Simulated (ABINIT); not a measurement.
The system is Al2O3 (Corundum), space group R-3c.

Symmetry: R-3c, No. 167, trigonal system. The conventional cell has a = 4.717 Å, b = 4.717 Å, c = 12.856 Å, α = 90.00°, β = 90.00°, γ = 120.00°. Nearest to Al lie 6 O at 1.84 to 1.95 Å. Nearest to O lie 4 Al at 1.84 to 1.95 Å. Farther neighbours and most contacts between anions are not listed.

```xyz
10
Lattice="2.3583 1.3615 4.2853 -2.3583 1.3615 4.2853 0.0000 -2.7231 4.2853" Properties=species:S:1:pos:R:3 pbc="T T T"
Al    0.0000    0.0000    4.5248
Al    0.0000    0.0000    1.9032
Al    0.0000    0.0000    8.3312
Al    0.0000    0.0000   10.9528
O    -0.9161    1.3615    7.4993
O    -0.7211   -1.4741    7.4993
O     1.6372    0.1126    7.4993
O     0.9161   -1.3615    5.3567
O     0.7211    1.4741    5.3567
O    -1.6372   -0.1126    5.3567
```

Method: DFT LDA, scalar-relativistic, plane waves, PseudoDojo norm-conserving pseudopotentials (ABINIT 10.8.3). Settings: cutoff 36 Ha, 6×6×6 k-mesh, nonlocal form spherical harmonics, fixed occupations, q point (0, 0, 0), field response on, tolvrs 1.00e-10.

**Question.** What does the calculation give for the Born charge (rows field, columns displacement), before the sum rule?

Neutrality makes the Born charges add up to zero. The most electronegative element, O, alone carries negative charge. Symmetry leaves 2 kinds of site among the 10 atoms, and equivalent atoms share their principal values. Mean Born charge (rows field, columns displacement), before the sum rule: Al1 2.93, O5 -1.95 e.

Born charge (rows field, columns displacement), before the sum rule (e), principal values of the symmetric part by kind of site:

| atom | atoms with these values | low | middle | high | mean |
| --- | --- | --- | --- | --- | --- |
| Al1 | 4 | 2.91 | 2.94 | 2.94 | 2.93 |
| O5 | 6 | -2.19 | -2.06 | -1.61 | -1.95 |

In full for O5:

```
-2.06  0.00  0.00
 0.00 -1.86  0.24
 0.00  0.33 -1.94
```

Wall times in the study that this comes from, which may hold more runs than are used here (ABINIT, LDA, Al2O3, 10 atoms, k-mesh 6×6×6, cutoff 36 Ha), all on 16 MPI ranks of Arm Neoverse V1, shared host:

| run | wall time |
| --- | --- |
| single point | 23 s |
| zone-centre linear response | 8.1 min |

Each time is that of one step. Some steps read the files of earlier runs, which need not all be listed here.

[Host names and launcher messages were left out of these logs when they were recorded.]

[Logs are printed without paths, hosts, clocks, repeated set-up lines and the standing remarks that a program may print on its own settings, such as how far it seeks lower states.]

[Hosts, paths, dates, database ids (printed as entryN), source tags and the programs' standing remarks are cut or masked in the printed files.]
